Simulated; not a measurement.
# HfO2 (P2_1/c): H_i (bond centre, by O), q = +1, part 2 of 2

Aim: the structure, spin and electronic states of H_i (bond centre, by O) in HfO2 (P2_1/c) with charge +1. The model is a cell of 96 host atoms with 1 H put in.

Plane-wave PAW DFT, r2SCAN; relaxation and single points of a defect supercell at fixed charge in a uniform background.

So far: Starting point; Relaxation, r2SCAN.

### Step 3. Levels and charges at this geometry

Level of this step: plane-wave PAW DFT, r2SCAN; single point of a charged defect supercell on the structure relaxed with r2SCAN; PAW set soft_1.

Defect states can disperse in a cell of this size, so the energy is taken again at a 2×2×2 shifted mesh, on the relaxed structure. This run also reports how far each state near the gap is spread.

The sampling is now a 2×2×2 shifted mesh.

Input file qp1.point/input.yaml:

```yaml
crystal:
  checkpoint: "../qp1.relax.run"
  host: checkpoint
total_charge: 1
basis:
  ecutwfc: 500
  xc_grid: 2
hamiltonian:
  xc: r2scan
  pseudopotentials: { kind: paw, paw: { folder: soft_1 } }
kpoints:
  mp_grid: { grid: [2, 2, 2], shift: [0.5, 0.5, 0.5] }
scf:
  occupations: { method: fermi_dirac, width: 0.01 }
  max_iter: 100
output:
  forces: true
  eigenvalues: true
  charged_corrections:
    epsilon: [[5.04, 0.0, 0.14], [0.0, 5.07, 0.0], [0.14, 0.0, 4.75]]
    static_epsilon: [[20.65, 0.0, 1.35], [0.0, 18.84, 0.0], [1.35, 0.0, 15.26]]
    defect_position: [0.586124, 0.656826, 0.38854]
  eigenstates: { localisation: true }
  populations: true
  band_densities: [{ bands: [v1, v1] }, { bands: [c1, c1] }]
  write_density: true
  write_potential: true
  volumetric_format: npy
  elf: true
checkpoint:
  read: "../qp1.relax.run"
  write: "../qp1.point.run"
  compress: false
  write_wavefunctions: false
  write_every: 100000
```

Run with:

```bash
> dft run input.yaml --threads 6 --pin off --max-ram 37683MiB --backend cuda --events-out ev --progress --plain --runs-dir out
```

Numbers of over 12 decimals in the logs are rounded to 6 here.

The log of the run:

```text
[...]
crystal.checkpoint: the structure is that of <dir>, a `relax` run, at its step 14: its result, under r2scan at a charge of 1 e; 97 atoms read, 0 with a starting moment; crystal.structure_sha256 for this input is
[...]
GPU FFT provider: cuFFT
GPU libraries: cuBLAS 13.8.2, cuFFT 12.4.0, cuSOLVER 12.3.4
Crystal: 97 atoms, lattice volume = 1107.655 Å³
Basis set: ecut = 500 eV, 28081 PW (Γ), exchange–correlation on 150×160×160 points (8 copies of the dense FFT grid, shifted against one another)
Bands: 730, of which v1, the nominal top of the filled ones, is band 608 counted from 1 (607 counted from 0)
Symmetry: 1 space group operations
[...]
k-points: 4 of 8 (time reversal used)
[...]
Stability of the state it starts from, as read at its close in the unpolarized treatment: not read negative (Ritz values of 1 − χ₀K, real part plus size of imaginary part, from 1.1 to 1.5, by its mixing steps under no symmetry)
[...]
GPU buffer pool allocated for 480000 grid points (all kernels)
[...]
SCF iter   4: F=-540099.575655 eV  HF=-540099.575655 eV  |F-HF|=6.98e-9  |Δ(HF+E_count)|=   1.40e-9  Δρ=1.70e-6  dr2=2.12e-8  dr2_τ=1.85e-9  ethr=8.22e-12  ⟨swp⟩=10.2  Hψ=28581  notcnv=0
SCF 1 converged in 4 iterations: F = -540099.575655 eV  dr2 = 2.12e-8
[...]
SCF converged after 4 iterations
Free energy (F): -540099.575655 eV
[...]
Internal energy: -540099.575655 eV  (E = F + TS)
E sigma→0 (E₀):  -540099.575655 eV
Fermi energy:    14.913024 eV
[...]
--- Forces (eV/Å), atoms counted from 1 ---
  atom   1  Hf     0.00744397    -0.01257344     0.00223197
  atom   2  Hf    -0.00043294    -0.00244897     0.00688833
  [... 32 atoms left out ...]
  atom  35  O      0.00335113    -0.00946240    -0.00122706
  [... 37 atoms left out ...]
  atom  73  Hf    -0.00414545     0.01034732     0.00354184
  [... 3 atoms left out ...]
  atom  77  O     -0.00386166    -0.00863304    -0.01153446
  atom  78  O     -0.00058193     0.00373915    -0.00494305
  [... 2 atoms left out ...]
  atom  81  O      0.00960005    -0.00259971     0.00083330
  [... 2 atoms left out ...]
  atom  84  O      0.00305416     0.00059261    -0.00420576
  [... 3 atoms left out ...]
  atom  88  Hf    -0.00694292    -0.00468261    -0.00599162
  [... 2 atoms left out ...]
  atom  91  O      0.00327800    -0.00730071    -0.00229671
  [... 1 atom left out ...]
  atom  93  O      0.00535823    -0.00142177     0.00222671
  [... 3 atoms left out ...]
  atom  97  H     -0.00160190     0.00078906     0.00376291
  max |Σ_I F_I| component: 1.32e-3 eV/Å
[...]
F Makov-Payne    = n/a  (the rows are of the electrons' constant alone; dft place-levels tells what screens the charge)
[...]
--- Band table (eV) ---
[...]
[... further k-points left out ...]
--- Löwdin populations: 97 sites ---
  site symbol       q [e]
     0     Hf     24.4923
     1     Hf     24.4956
  [... 32 atoms left out ...]
    34      O      6.6847
  [... 37 atoms left out ...]
    72     Hf     24.4724
  [... 3 atoms left out ...]
    76      O      6.7108
    77      O      6.7244
  [... 2 atoms left out ...]
    80      O      6.6852
  [... 2 atoms left out ...]
    83      O      6.6593
  [... 3 atoms left out ...]
    87     Hf     24.4811
  [... 2 atoms left out ...]
    90      O      6.7306
  [... 1 atom left out ...]
    92      O      6.6849
  [... 3 atoms left out ...]
    96      H      0.6182
  spilling = 0.002697 (of n_electrons = 1216.000000)
--- Band densities, each state counted as filled ---
  window                                       electrons  max residual (eV)  cut levels
  bands: [v1, v1]                               2.000000             4.7e-9           0
  bands: [c1, c1]                               2.000000             7.5e-5           0
```

Elapsed: 18 s, on 1 × NVIDIA H100 80GB HBM3 with 6 threads of AMD EPYC 7R13 (Zen 3), shared host; peak memory 4 GiB; 67 s of CPU time.

Under r2SCAN at a 2×2×2 shifted mesh the largest force component on this structure is 0.02 eV/Å.

From eigenstates.tsv, first k-point; energies on the run's zero. The participation number counts the atoms that a state is spread over, of 97; bands count from 0.

| spin | band | energy (eV) | occupation | participation | largest share on | share |
| --- | --- | --- | --- | --- | --- | --- |
| both | 602 | 12.152 | 2.00 | 41.5 | O10 | 0.05 |
| both | 603 | 12.186 | 2.00 | 43.5 | O57 | 0.05 |
| both | 604 | 12.249 | 2.00 | 61.3 | O34 | 0.03 |
| both | 605 | 12.291 | 2.00 | 37.9 | O33 | 0.04 |
| both | 606 | 12.466 | 2.00 | 20.6 | O23 | 0.08 |
| both | 607 | 12.514 | 2.00 | 23.6 | O24 | 0.06 |
| both | 608 | 17.369 | 0.00 | 52.5 | Hf2 | 0.06 |
| both | 609 | 17.456 | 0.00 | 60.8 | Hf14 | 0.03 |
| both | 610 | 17.595 | 0.00 | 66.9 | Hf49 | 0.03 |
| both | 611 | 17.700 | 0.00 | 44.3 | Hf73 | 0.08 |
| both | 612 | 17.735 | 0.00 | 49.6 | Hf2 | 0.08 |

Under r2SCAN at the first k-point of a 2×2×2 shifted mesh, the highest filled state is spread over 24 of 97 atoms, and the lowest empty one, 4.85 eV above it, is spread over 53 of 97 atoms.

Löwdin populations of the atoms near the centre, and their excess over far atoms of the same element, which can also hold differences between inequivalent host sites (the log counts sites from 0):

| atom | distance from the centre (Å) | electrons | excess |
| --- | --- | --- | --- |
| O84 | 1.06 | 6.659 | -0.035 |
| Hf73 | 1.15 | 24.472 | -0.010 |
| H97 | 1.69 | 0.618 | - |
| O91 | 2.11 | 6.731 | 0.036 |
| O35 | 2.19 | 6.685 | -0.010 |
| O81 | 2.28 | 6.685 | -0.009 |
| O78 | 2.59 | 6.724 | 0.030 |
| Hf88 | 2.72 | 24.481 | -0.002 |

Smooth density of the highest filled band in the ab plane at fractional z = 0.389, through the centre, with atoms of Hf and O and H within 0.45 Å of it.

Ten steps, logarithmic in the rise over the least value, from '0' (0.00 × 1e-2 Å⁻³) to '9' (8.77 × 1e-2 Å⁻³), each cell a mean:
```
12210000000000000000000012100
10000000000000000000000000001
21000000000000000000000001122
41000000000012100000000012466
52000000000012200000000013577
42001000000011100000000012355
10001000000000000000000000111
22100000000000000000000000001
54210000000000000000000000023
68742000000000011000000000013
89852100000000011000000000003
56642000000000000000000011003
22210000000000000000000012101
00000000000000000000000000000
21000000000001100000000001122
31000000000023210000000002466
52000000000023210000000013577
31001000000001100000000002355
10001000000000000000000000111
22100000000000000000000000001
54210000000000110000000000013
68742000000000133100000000013
89852000000000144200000000003
56542000000000122100000011002
```
Columns run along a (10.2 Å), rows up along b (10.4 Å). Atoms in or near the plane, at fractional coordinates: Hf at (0.14, 0.23), Hf at (0.35, 0.48), O at (0.04, 0.08), Hf at (0.14, 0.73), Hf at (0.36, 0.98), O at (0.04, 0.58), Hf at (0.64, 0.23), Hf at (0.86, 0.48), O at (0.54, 0.08), Hf at (0.64, 0.74), Hf at (0.86, 0.98), O at (0.54, 0.57), H at (0.57, 0.50).

Smooth density of the lowest empty band in the ab plane at fractional z = 0.389, through the centre, with atoms of Hf and O and H within 0.45 Å of it.

Ten steps, logarithmic in the rise over the least value, from '_' (0.01 × 1e-2 Å⁻³) to '@' (4.76 × 1e-2 Å⁻³), each cell a mean:
```
--..____..::--==****++**##**==::______::--==++**++++####++
::____..........--**##++++++--..____..........==####==++==
____..----::__..==**##++......____::----..__--**####++....
____--++++==..::==++++==::______..==++++::::==++****==..__
::..--**##==::--======--::______..==**++--++++++++==--__..
--++++++++==++++==--::::____..--++++==--**##**++==--..__..
==**##**====++==--::::..____::++####++++==++++==--::..__..
--==++==##**==....::::::..__..==++==++##**--..::----::____
......++####++::__--++==--..__::::..==****==__..======::__
::..::==****++--::**####++--..::--..--++++--..::**##**==..
--::..--==++++++==##@@%%++::..----..::========--##@@##--..
==::__::--++**%%%%##%%##++==--::::::::--==++####**##**++++
==::__..::==**##%%####@@@@##==....::::----++**##****##%%**
--..__..::::----**@@%%**##**--____::::::::::::++%%%%++++++
____..::--::__==##@@@@**::....__..--==--..__--**%%%%++....
____--++++--..==##%%##**--__..__::++**++::..==******==..__
....--****--==++******==::__::::..++##**--==++++++==::__..
--====++++++####**++==--..__--==++++++==**##**++==--..__::
==**##**==++##**++==--::____--**####++==****++==--::____::
--++++==##**--::::::::..____::==++==**##==::::::::::..__..
......++##**==..__::----::____....--**##**--__..------..__
....::==++++==::__::++++==::......--++++++==....++**++--..
......::--======----####++....::....--========--**%%##--..
--..__..::--==++****++++====--::____..--==++**##++**++++==
```
Columns run along a (10.2 Å), rows up along b (10.4 Å). Atoms in or near the plane, at fractional coordinates: Hf at (0.14, 0.23), Hf at (0.35, 0.48), O at (0.04, 0.08), Hf at (0.14, 0.73), Hf at (0.36, 0.98), O at (0.04, 0.58), Hf at (0.64, 0.23), Hf at (0.86, 0.48), O at (0.54, 0.08), Hf at (0.64, 0.74), Hf at (0.86, 0.98), O at (0.54, 0.57), H at (0.57, 0.50).

Valence density in the ab plane at fractional z = 0.389, through the centre, with atoms of Hf and O and H within 0.45 Å of it. It is the smooth field of the valence electrons, not physical close to the nuclei.

Ten steps, logarithmic in the rise over the least value, from '_' (0 e/Å³) to '@' (43 e/Å³), each cell a mean:
```
________________--##@@@@++..________________..++@@@@##--..
________________::==****--..________________..--++**==::..
..________________..::....::....________....__........::::
::..______....________..::----::..____......________..::--
::....::--::..__________..----::..::----::..________..::::
....--**##++::____________........==####++::____________..
__..--##%%**--__________________..==####++::______________
....::==++==..__________________..::--==::..______________
----::......________________..::::......________________..
==++--..__________________..--++++--..________________..::
====--..________..----::..::==++++--..________..--==--..::
::::..________..==##%%**--..::----::..______..==%%%%**--..
______________..++@@@@##--..__......________..++@@@@##--..
______________..--**##++::..________________..--****++::..
..______________..::::....::::..________..____....::..::::
::..______....________..::----::..____....__________..::--
::....::--::..__________..::::......----..__________..::::
....--**##++::______________......==##**==..____________..
__..==##%%**--__________________::++%%%%++..______________
....::==++==::________________....--++++--..______________
----::::....______________..::----::......______________..
==++--..__________________::==++==::..________________..::
====--..________..::==--::::--==--::__________..--==--..::
::::..__________::**%%%%==::..::..__________..==%%%%**--..
```
Columns run along a (10.2 Å), rows up along b (10.4 Å). Atoms in or near the plane, at fractional coordinates: Hf at (0.14, 0.23), Hf at (0.35, 0.48), O at (0.04, 0.08), Hf at (0.14, 0.73), Hf at (0.36, 0.98), O at (0.04, 0.58), Hf at (0.64, 0.23), Hf at (0.86, 0.48), O at (0.54, 0.08), Hf at (0.64, 0.74), Hf at (0.86, 0.98), O at (0.54, 0.57), H at (0.57, 0.50).

From the caveats of place-levels on the r2SCAN run of this state at a 2×2×2 shifted mesh, each cut to its opening words:

- charge +1: it parts from the run at its places by a charge that spreads by about 4.8 Å along one vector (1.7 Å or more is wide), by its potential at epsilon [[5.04, 0, [...]
- charge +1: its displacements don't fall off away from the defect: farther atoms stand 0.013 Å off the host's places

### Step 4. Outcome

```json
{
  "charge": "+1",
  "total moment": "none, the run has no spin polarisation",
  "energy gained in the first finished relaxation of this state as set up": "21.08 eV, from the start as set up",
  "largest displacement from the places given at the start": "1.69 Å",
  "neighbours of H97": "O 0.98, O 1.94, O 2.28, Hf 2.36, O 2.50, Hf 2.62, Hf 2.64 Å",
  "highest filled state at the first k-point": "spread over 24 of 97 atoms",
  "lowest empty state at the first k-point": "4.85 eV above it, spread over 53 of 97 atoms"
}
```

In words: At charge +1 the cell relaxes by 21.08 eV from its start (a figure that depends in part on that start) in its first finished relaxation; after the last one (r2SCAN) atoms stand up to 1.69 Å from the places given at the start; at the first k-point the highest filled state is spread over 24 of 97 atoms and the lowest empty one lies 4.85 eV above it. place-levels (r2SCAN) holds charge +1 at 0 μB, and puts (+1/0) at 4.60 eV above the valence top, with a gap of 4.60 eV. The energy fell by 21.081 eV from the randomly displaced start; against the sites as typed, H97 ends farthest off, by 1.69 Å, once the mean shift is taken out. H97 ends 1.69 Å from where it was put, so the defect's name tells the start alone. Against a neutral run at the same places, place-levels reads the difference in charge as wide (4.82 Å where it is widest against the cell, wide from 1.75 Å); the carrier so read can be that of either run. Keep in mind: r2SCAN makes the gap too small and tends to spread out bound carriers; spin–orbit coupling, which can matter with heavy atoms, is left out.

[Logs are printed without paths, hosts, clocks, repeated set-up lines and the standing remarks that a program may print on its own settings, such as how far it seeks lower states.]

[Hosts, paths, dates, database ids (printed as entryN), source tags and the programs' standing remarks are cut or masked in the printed files.]

[A defect's name tells the site on which it was built; relaxed atoms can leave that site.]

[For some hosts the program warned that the k-mesh of the response run may be too coarse for force constants and the static dielectric constant; such warnings are not shown here.]
